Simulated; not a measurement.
# Electron–phonon scattering in CeCu2Ge2 (I4/mmm), part 3 of 4

Question: is the lattice of CeCu2Ge2 (I4/mmm) stable, and if so, what are its coupling constant and resistivity?

DFT PBEsol, scalar-relativistic, plane waves, PAW, the trivalent lanthanide norm-conserving with 4f in the core; PAW set nc+soft_1.

So far. Step 3 (Tight relaxation): The largest force is now 5.1e-4 eV/Å and the largest stress component 0.0068 GPa, small enough for phonons. Step 4 (Phonons: q 2×2×2, k 6×6×6): Among the solved wavevectors the lowest mode, translations apart, is 48.6 cm⁻¹, so these are real on this k mesh. The relaxed cell has a = 4.146, c = 10.120 Å (conventional setting).

## (5) Electron–phonon run: q 2×2×2, k 6×6×6, scattering 8×8×8

A first run on coarse meshes.

Input file input.yaml:

```yaml
crystal:
  lattice:
    - [-2.0730779962, 2.0730779962, 5.0599438168]
    - [2.0730779962, -2.0730779962, 5.0599438168]
    - [2.0730779962, 2.0730779962, -5.0599438168]
  atoms:
    - { symbol: Ce, position: [0.0, 0.0, 0.0] }
    - { symbol: Cu, position: [0.25, 0.75, 0.5] }
    - { symbol: Cu, position: [0.75, 0.25, 0.5] }
    - { symbol: Ge, position: [0.624755975, 0.624755975, 0.0] }
    - { symbol: Ge, position: [0.375244025, 0.375244025, 0.0] }
kpoints:
  mp_grid: { grid: [6, 6, 6] }
hamiltonian:
  xc: pbesol
  pseudopotentials:
    kind: paw
    paw:
      Ce: "pseudopotentials/pbe/nc/lanthanide_3plus/Ce.nc.paw"
      folder: soft_1
    xc_functional: pbe
scf:
  occupations: { method: methfessel_paxton, width: 0.2 }
output:
  eigenvalues: true
phonons:
  method: dfpt
  qmesh: [2, 2, 2]
  temperatures: { t_max: 1000, t_step: 50 }
  qpath:
    path:
      - [[0.0, 0.0, 0.0], [0.0, 0.0, 0.5], [0.25, 0.25, 0.25], [0.0, 0.5, 0.0], [0.0, 0.0, 0.0], [0.5, 0.5, -0.5], [0.29196429, 0.70803571, -0.29196429]]
      - [[-0.29196429, 0.29196429, 0.29196429], [0.0, 0.0, 0.0]]
      - [[0.0, 0.0, 0.5], [-0.08392858, 0.08392858, 0.5]]
      - [[0.5, 0.5, -0.08392858], [0.5, 0.5, -0.5]]
    npoints: 10
  electrical_resistivity:
    mesh: [8, 8, 8]
    temperatures: [20.0, 50.0, 80.0, 100.0, 150.0, 200.0, 273.0, 300.0, 400.0, 500.0, 600.0, 800.0]
  superconductivity: { mesh: [8, 8, 8], eliashberg_equations: false }
  electron_occupations: "off"
```

Run with:

```sh
> dft run input.yaml --threads 8 --pin off --max-ram 20480MiB --backend cpu --events-out ev --progress --plain --runs-dir out
```

Numbers of over 12 decimals in the logs are rounded to 6 here.

The program printed:

```text
[...]
Crystal: 5 atoms, lattice volume = 86.984 Å³
Basis set: ecut = 653.07327 eV, 3325 PW (Γ), exchange–correlation on 100×100×100 points (8 copies of the dense FFT grid, shifted against one another)
Bands: 47, of which v1, the nominal top of the filled ones, is band 39 counted from 1 (38 counted from 0)
Symmetry: 16 space group operations
k-points: 30 of 216
[...]
SCF iter   1: F=—  HF=-22668.567028 eV  |F-HF|=—  |Δ(HF+E_count)|=         —  Δρ=4.44e-1  dr2=1.50e2  ethr=3.10e-3  ⟨swp⟩=5.4  Hψ=4514  notcnv=0
[...]
SCF iter  15: F=-22658.094256 eV  HF=-22658.094256 eV  |F-HF|=7.28e-12  |Δ(HF+E_count)|=  7.28e-12  S|Δr|=    0.00e0  Δρ=4.56e-8  dr2=1.49e-12  ethr=1.00e-12  ⟨swp⟩=12.0  Hψ=7102  notcnv=0
SCF 1 converged in 15 iterations: F = -22658.094256 eV  dr2 = 1.49e-12
[...]
SCF iter   1: F=—  HF=-22668.567028 eV  |F-HF|=—  |Δ(HF+E_count)|=         —  Δρ=4.44e-1  dr2=1.50e2  ethr=3.10e-3  ⟨swp⟩=5.4  Hψ=4514  notcnv=0
[...]
SCF iter  15: F=-22658.094256 eV  HF=-22658.094256 eV  |F-HF|=1.09e-11  |Δ(HF+E_count)|=  7.28e-12  S|Δr|=    0.00e0  Δρ=4.52e-8  dr2=1.49e-12  ethr=1.00e-12  ⟨swp⟩=3.0  Hψ=2954  notcnv=0
SCF 2 converged in 15 iterations: F = -22658.094256 eV  dr2 = 1.49e-12
[...]
SCF converged after 15 iterations
[...]
Free energy (F): -22658.094256 eV
[...]
Internal energy: -22658.100347 eV  (E = F + TS)
E sigma→0 (E₀):  -22658.095779 eV
Entropy (-TS):   0.006091 eV (1.218 meV/atom)
Fermi energy:    13.968635 eV
[...]
--- Band table (eV; the first three rows and the last of 30) ---
  k-point 0: bands = [... 35 lower, 11.8919, 11.8919, 13.0474, 15.0105, 15.0105, 16.1246, 16.6694, 17.5993, ... 4 higher]
  k-point 1: bands = [... 35 lower, 11.8373, 12.3856, 12.7423, 13.1383, 16.1783, 16.6281, 17.3640, 17.9848, ... 4 higher]
  k-point 2: bands = [... 35 lower, 11.7757, 12.1074, 12.4649, 12.5863, 16.6000, 16.6280, 17.6722, 18.0070, ... 4 higher]
  k-point 29: bands = [... 35 lower, 12.3630, 13.2504, 13.7358, 15.6158, 15.6158, 15.7397, 15.8079, 16.6214, ... 4 higher]
[...]
ASR residual: 1.255e-5 → 0.000e0 eV/Å²; symmetrization residual: 2.247e-7 eV/Å²
  ASR residual per site (eV/Å²): 1.26e-5 9.03e-6 9.03e-6 3.58e-6 3.58e-6
[...]
--- Phonons (arbitrary-q DFPT): 4 irreducible q on the 2×2×2 mesh ---
[...]
interpolated dispersion: 94 rows × 15 modes
[...]
--- Electrical resistivity: potentials and phonons of a 2×2×2 supercell ---
  scattering by harmonic phonons alone, with no dipole-dipole term; scattering by other electrons, impurities, surfaces and spin disorder is left out, and so is spin–orbit coupling
  the resistivity is that of a variational response, whose dependence on the energy is improved iteratively
  at the Fermi level of each mesh (of a tensor a third of its trace):
           mesh   spin    states/(eV spin)  plasma energy (eV)         λ      λ_tr    ħω_log (meV)
          8×8×8                     0.6467              5.0195    0.2776    0.2860          13.574
          4×4×4                     0.5479              4.0290    0.2404    0.2399          13.217
  resistivity on the deck's mesh, µΩ·cm:
     T (K)       trace/3  mesh converged            xx            yy            zz    lowest order   relaxation time
     20.00     6.4995e-2              no     6.0499e-2     6.0499e-2     7.3988e-2       1.0045e-1         6.9181e-2
     50.00      1.0822e0              no      1.0564e0      1.0564e0      1.1336e0        1.2920e0          1.0750e0
     80.00      2.6571e0              no      2.6062e0      2.6062e0      2.7589e0        2.9617e0          2.6161e0
    100.00      3.7839e0              no      3.7173e0      3.7173e0      3.9172e0        4.1052e0          3.7186e0
    150.00      6.5099e0              no      6.4148e0      6.4148e0      6.7001e0        6.8483e0          6.3850e0
    200.00      9.0581e0              no      8.9431e0      8.9431e0      9.2881e0        9.4257e0          8.8768e0
    273.00      1.2564e1              no      1.2430e1      1.2430e1      1.2830e1        1.3015e1          1.2302e1
    300.00      1.3821e1              no      1.3683e1      1.3683e1      1.4096e1        1.4313e1          1.3530e1
    400.00      1.8406e1              no      1.8255e1      1.8255e1      1.8707e1        1.9044e1          1.8007e1
    500.00      2.2907e1              no      2.2749e1      2.2749e1      2.3224e1        2.3713e1          2.2402e1
    600.00      2.7381e1              no      2.7221e1      2.7221e1      2.7701e1        2.8353e1          2.6764e1
    800.00      3.6279e1              no      3.6148e1      3.6148e1      3.6542e1        3.7593e1          3.5444e1
  mean free path at 20 K (of a tensor a third of its trace): 3208 nm by what each carries, 2532 by the Fermi surface alone
  Hall coefficient in a weak field at 20 K (a third of the trace): 4.098e-10 m³/C (how far it moves between the two finest meshes is not known); by each state's relaxation time: 4.058e-10 m³/C; by a constant relaxation time: 2.968e-10 m³/C
[...]
the resistivity times a path that all electrons share, by the Fermi surface of the deck's mesh alone (a third of the trace): 1.628e-15 Ω·m²
  not converged in the mesh (λ; λ_tr; the resistivity at 20 K by 33.48 %; the resistivity at 50 K by 30.05 %; the resistivity at 80 K by 37.68 %; the resistivity at 100 K by 39.67 %; the resistivity at 150 K by 42.97 %; the resistivity at 200 K by 45.40 %; the resistivity at 273 K by 48.21 %; the resistivity at 300 K by 49.07 %; the resistivity at 400 K by 51.42 %; the resistivity at 500 K by 53.20 %; the resistivity [...]
  vibrations of 8 cells: unjudged by the run; compare a larger repeat
  the changes of the potential over all sites missed a rigid shift's by 0.00 % (the site terms' by 0.02 %)
  between the force constants' wavevectors the phonons are obtained by Fourier interpolation alone: phonons.electron_occupations is off
--- Superconductivity: potentials and phonons of a 2×2×2 supercell ---
  pairing by harmonic phonons, in the closed forms alone; spin fluctuations are left out, and so is spin–orbit coupling
           mesh         λ    ħω_log (meV)  μ* declared at (meV)
          8×8×8    0.2776          13.574               17.027
          4×4×4    0.2404          13.217               16.583
  λ by the species' shares of the modes' patterns: Ce 0.0594, Cu 0.1112, Ge 0.1069
  transition temperature on the deck's mesh (K), isotropic and anisotropic, restricted to the Fermi surface (FSR) and over the full bandwidth (FBW), and the last with the density of states resolved in a narrower window:
        μ*   McMillan   Allen–Dynes      iso. FSR      iso. FBW    aniso. FSR    aniso. FBW  narrow window
      0.08      0.095         0.096             -             -             -             -              -
      0.10      0.033         0.033             -             -             -             -              -
      0.12      0.008         0.008             -             -             -             -              -
      0.13      0.003         0.003             -             -             -             -              -
      0.14      0.001         0.001             -             -             -             -              -
      0.16      0.000         0.000             -             -             -             -              -
      0.20      0.000         0.000             -             -             -             -              -
  not judged without the Eliashberg equations: between neighbouring meshes, the two finest first, λ moves by 13.39 %
  vibrations of 8 cells: unjudged by the run; compare a larger repeat
[...]
```

Wall time 5.4 min (8 threads of Arm Neoverse V2, shared host); peak memory 2 GiB; 41 min of CPU time.

This step gave:

```yaml
resistivity_at_300_k: 13.82 μΩ cm, mean of the axes
coupling_constant_lambda: 0.2776
density_of_states_at_the_fermi_level: 0.6467 states/eV a spin and cell
log_mean_phonon_energy_omega_log: 13.57 meV
transport_coupling_constant_lambda_tr: 0.2883, 0.2883, 0.2813 (xx, yy, zz)
drude_plasma_energy: 5.042, 5.042, 4.974 eV (xx, yy, zz)
resistivity_times_mean_free_path: 16.53, 16.53, 15.77 × 10⁻¹⁶ Ω m² (xx, yy, zz)
second_moment_phonon_energy_omega: 17.03 meV
```

The Eliashberg function α²F has structure finer than the step of the table below, so its rows give means over 1 meV, whole bins alone (the curve runs from 0.12 to 30.6 meV). Peaks (meV: height): α²F 8.3: 0.283, 14.8: 0.147, 16.2: 0.164, 18.9: 0.153, 26.3: 0.393, 27.0: 0.294, 29.7: 0.228; α²F tr 8.3: 0.319, 14.1: 0.161, 14.8: 0.168, 18.9: 0.141, 26.3: 0.374, 27.0: 0.319, 29.7: 0.182.

Table of Eliashberg function α²F by phonon energy; means over each step:

```
phonon energy (meV)      α²F   α²F tr
                  1        0        0
                  2   1.3e-4   5.8e-5
                  3   8.4e-4   4.4e-4
                  4  0.00289  0.00180
                  5  0.00660  0.00496
                  6   0.0171   0.0152
                  7   0.0419   0.0416
                  8    0.173    0.194
                  9   0.0935   0.0920
                 10   0.0767   0.0797
                 11   0.0614   0.0731
                 12   0.0639   0.0711
                 13   0.0738   0.0791
                 14    0.104    0.120
                 15    0.121    0.133
                 16    0.142    0.127
                 17   0.0913   0.0901
                 18   0.0535   0.0551
                 19   0.0829   0.0771
                 20  0.00171  0.00162
                 21  0.00322  0.00288
                 22   0.0127   0.0123
                 23   0.0280   0.0268
                 24   0.0744   0.0737
                 25   0.0377   0.0415
                 26    0.234    0.233
                 27    0.230    0.238
                 28    0.115    0.109
                 29   0.0353   0.0313
                 30    0.136    0.128
```

Resistivity, by row:

```
T (K)  ρ_xx (μΩ cm)    ρ_yy     ρ_zz  ρ by Ziman's lowest order, mean  ρ by relaxation times, mean  within 2 % of the coarser mesh
   20        0.0605  0.0605  0.07399                           0.1004                      0.06918                              no
   50         1.056   1.056    1.134                            1.292                        1.075                              no
   80         2.606   2.606    2.759                            2.962                        2.616                              no
  100         3.717   3.717    3.917                            4.105                        3.719                              no
  150         6.415   6.415      6.7                            6.848                        6.385                              no
  200         8.943   8.943    9.288                            9.426                        8.877                              no
  273         12.43   12.43    12.83                            13.02                         12.3                              no
  300         13.68   13.68     14.1                            14.31                        13.53                              no
  400         18.26   18.26    18.71                            19.04                        18.01                              no
  500         22.75   22.75    23.22                            23.71                         22.4                              no
  600         27.22   27.22     27.7                            28.35                        26.76                              no
  800         36.15   36.15    36.54                            37.59                        35.44                              no
```

By its own test the run is not converged in the mesh. λ = 0.278 and 13.8 μΩ cm at 300 K. The run's own test puts 49 % between its two finest meshes on the component of the resistivity at 300 K that moves most, so it is not converged. By the run's own test λ moves by 13 % between its two finest scattering meshes.

## (6) Coupling and resistivity: q 2×2×2, k 8×8×8, scattering 12×12×12

The next rung changes the k mesh of the density and its response; the scattering mesh, which samples the Fermi surface; the phonon self-energy between the q points, now taken in.

input.yaml: that of step 5 with these lines changed.

```diff
@@ -12,3 +12,3 @@
 kpoints:
-  mp_grid: { grid: [6, 6, 6] }
+  mp_grid: { grid: [8, 8, 8] }
 hamiltonian:
@@ -37,5 +37,4 @@
   electrical_resistivity:
-    mesh: [8, 8, 8]
+    mesh: [12, 12, 12]
     temperatures: [20.0, 50.0, 80.0, 100.0, 150.0, 200.0, 273.0, 300.0, 400.0, 500.0, 600.0, 800.0]
-  superconductivity: { mesh: [8, 8, 8], eliashberg_equations: false }
-  electron_occupations: "off"
+  superconductivity: { mesh: [12, 12, 12] }
```

The program printed:

```text
[...]
Crystal: 5 atoms, lattice volume = 86.984 Å³
Basis set: ecut = 653.07327 eV, 3325 PW (Γ), exchange–correlation on 100×100×100 points (8 copies of the dense FFT grid, shifted against one another)
Bands: 47, of which v1, the nominal top of the filled ones, is band 39 counted from 1 (38 counted from 0)
Symmetry: 16 space group operations
k-points: 59 of 512
[...]
not converged in the mesh (λ): between neighbouring meshes, the two finest first, λ moves by 3.98 % and 19.28 % and the anisotropic transition temperature over the full bandwidth at μ* = 0.13 by nothing (neither mesh has one) and nothing (neither mesh has one); converged means that the two finest part by at most 2.00 % and 5.00 %
  vibrations of 8 cells: unjudged by the run; compare a larger repeat
[...]
[key lines of the parts left out:]
SCF converged after 15 iterations
Free energy (F): -22658.072127 eV
Fermi energy:    13.884273 eV
```

The job ended after 15 min (8 threads; peak memory 5.4 GiB; 2 h of CPU time).

This step gave:

* zero point energy: 0.1397 eV/cell
* highest frequency, solved or plainly interpolated: 246.5 cm⁻¹
* Debye temperature (second moment): 299 K
* resistivity at 300 K: 12.87 μΩ cm, mean of the axes
* coupling constant λ: 0.2907
* density of states at the Fermi level: 0.644 states/eV a spin and cell
* log mean phonon energy ħω_log: 13.2 meV
* transport coupling constant λ_tr: 0.303, 0.303, 0.2929 (xx, yy, zz)
* Drude plasma energy: 5.076, 5.076, 5.351 eV (xx, yy, zz)
* resistivity times mean free path: 16.61, 16.61, 14.21 × 10⁻¹⁶ Ω m² (xx, yy, zz)
* second-moment phonon energy ħω₂: 16.65 meV

By its own test the run is not converged in the mesh. λ = 0.291 and 12.9 μΩ cm at 300 K, against 0.278 and 13.8 in the run with q 2×2×2, k 6×6×6, scattering 8×8×8 (+4.7 % and -6.9 %). The run's own test puts 16 % between its two finest meshes on the component of the resistivity at 300 K that moves most, more than that change.

## (7) Coupling and resistivity: scattering mesh 20×20×20

The next rung changes the scattering mesh, which samples the Fermi surface.

input.yaml: that of step 6 with these lines changed.

```diff
@@ -37,4 +37,4 @@
   electrical_resistivity:
-    mesh: [12, 12, 12]
+    mesh: [20, 20, 20]
     temperatures: [20.0, 50.0, 80.0, 100.0, 150.0, 200.0, 273.0, 300.0, 400.0, 500.0, 600.0, 800.0]
-  superconductivity: { mesh: [12, 12, 12] }
+  superconductivity: { mesh: [20, 20, 20] }
```

The program printed:

```text
[...]
Crystal: 5 atoms, lattice volume = 86.984 Å³
Basis set: ecut = 653.07327 eV, 3325 PW (Γ), exchange–correlation on 100×100×100 points (8 copies of the dense FFT grid, shifted against one another)
Bands: 47, of which v1, the nominal top of the filled ones, is band 39 counted from 1 (38 counted from 0)
Symmetry: 16 space group operations
k-points: 59 of 512
[...]
none_found: no transition down to 0.1 K
[...]
converged in the mesh: between neighbouring meshes, the two finest first, λ moves by 1.04 % and 59.67 % and the anisotropic transition temperature over the full bandwidth at μ* = 0.13 by nothing (neither mesh has one) and (not known); converged means that the two finest part by at most 2.00 % and 5.00 %
  vibrations of 8 cells: unjudged by the run; compare a larger repeat
[...]
[key lines of the parts left out:]
SCF converged after 15 iterations
Free energy (F): -22658.072127 eV
Fermi energy:    13.884273 eV
```

Run time: 18 min. Hardware: 8 threads; peak memory 5.4 GiB.

This step gave:

| Property | Result |
| --- | --- |
| resistivity at 300 K | 12.65 μΩ cm, mean of the axes |
| coupling constant λ | 0.2915 |
| density of states at the Fermi level | 0.6459 states/eV a spin and cell |
| log mean phonon energy ħω_log | 13.23 meV |
| transport coupling constant λ_tr | 0.3034, 0.3034, 0.2948 (xx, yy, zz) |
| Drude plasma energy | 5.126, 5.126, 5.396 eV (xx, yy, zz) |
| resistivity times mean free path | 16.49, 16.49, 13.98 × 10⁻¹⁶ Ω m² (xx, yy, zz) |
| second-moment phonon energy ħω₂ | 16.70 meV |

Solved on the 2×2×2 mesh alone; all other wavevectors are interpolated. The phonon branches at the labelled points (cm⁻¹):

```
     point  branch 1  branch 2  branch 3  branch 4  branch 12  branch 13  branch 14  branch 15
         Γ         0         0         0        56        214        223        224        224
   halfway        61        72        83       104        217        218        224        238
         X        61        98       110       113        204        212        219        246
   halfway        63       100       102       110        204        213        218        246
         P        66        96       105       105        204        215        215        246
   halfway        69        82        96       104        210        216        217        243
         N        64        77        83        92        210        219        221        236
   halfway        51        52        60        91        215        223        224        232
         Γ         0         0         0        56        214        223        224        224
   halfway        35        35        68        68        211        224        226        226
         M        46        46        84        84        209        224        227        227
   halfway        59        73        80        81        211        219        226        231
         S        72        73        79       107        210        217        222        236
jump to S0        72        73        79       107        210        217        222        236
   halfway        53        60        61        97        216        222        223        233
         Γ         0         0         0        56        214        223        224        224
 jump to X        61        98       110       113        204        212        219        246
   halfway        61        97       110       113        206        212        218        246
         R        62        94       111       112        209        212        217        246
 jump to G        62        94       111       112        209        212        217        246
   halfway        61        79        89        99        213        216        222        236
         M        46        46        84        84        209        224        227        227
```

By its own test the run is not converged in the mesh. λ = 0.291 and 12.7 μΩ cm at 300 K, against 0.291 and 12.9 in the run with q 2×2×2, k 8×8×8, scattering 12×12×12 (+0.3 % and -1.7 %). The run's own test puts 8 % between its two finest meshes on the component of the resistivity at 300 K that moves most, more than that change.

(Part 3 of 4 ends here.)

[Logs are printed without paths, hosts, clocks, repeated set-up lines and the standing remarks that a program may print on its own settings, such as how far it seeks lower states.]

[Hosts, paths, dates, database ids (printed as entryN), source tags and the programs' standing remarks are cut or masked in the printed files.]
